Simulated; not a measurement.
In doubt: masses and optical values from hybrid runs of this build are listed as unsure (in some of the runs), which bears on the screening that GW takes from such a start.

System: SnO2 (Cassiterite).

```xyz
6
Lattice="4.7380 0.0000 0.0000 0.0000 4.7380 0.0000 0.0000 0.0000 3.1865" Properties=species:S:1:pos:R:3 pbc="T T T"
Sn    0.0000    0.0000    0.0000
Sn    2.3690    2.3690    1.5933
O     1.4550    1.4550    0.0000
O     0.9140    3.8240    1.5933
O     3.2830    3.2830    0.0000
O     3.8240    0.9140    1.5933
```

The cell and positions come from the Crystallography Open Database and are kept as given unless a step says otherwise.

Gaps computed with an electronic-structure code without a self-energy: HSE06 3.04 eV.

Q: What gap should G0W0 on HSE06 give (4×4×6 mesh, 425 empty bands, screening to 190 eV, hard PAW files)?

About 3.85 eV: on its mesh the run moves the gap from 3.05 eV by +0.80 eV. Bands and cutoff are finite, so the gap is not at the basis limit. The miss can reach some tenths of an eV and take either sign; the mesh is an error of its own. The many-body steps are scalar-relativistic: spin-orbit coupling is not in them.

Measured cost of this study's runs, whether or not they are used above (HSE06, SnO2, 6 atoms), all on 1 × NVIDIA H100 80GB HBM3 (shared by up to 3 runs) with 4 threads of AMD EPYC 7R13 (Zen 3), shared host:

| run | k-mesh | cutoff | empty bands | screening cutoff | frequencies | wall time |
| --- | --- | --- | --- | --- | --- | --- |
| SCF and bands | 4×4×4 | 420 eV | – | – | – | 17 s |
| G0W0 | 4×4×6 | 930 eV | 425 | 190 eV | contour deformation | 3.8 min |

[Paths, hosts, dates, memory and timing lines, banners, echoed tables and standing remarks are left out of the program output.]

[Logs are printed without paths, hosts, clocks, repeated set-up lines and the standing remarks that a program may print on its own settings, such as how far it seeks lower states.]

[Runs of the session that timed out or met a known fault of the program may be left out.]

[Cells called generated may have been cut or substituted from an entry of the Crystallography Open Database or the Materials Project.]

[Hosts, paths, dates, database ids (printed as entryN), source tags and the programs' standing remarks are cut or masked in the printed files.]
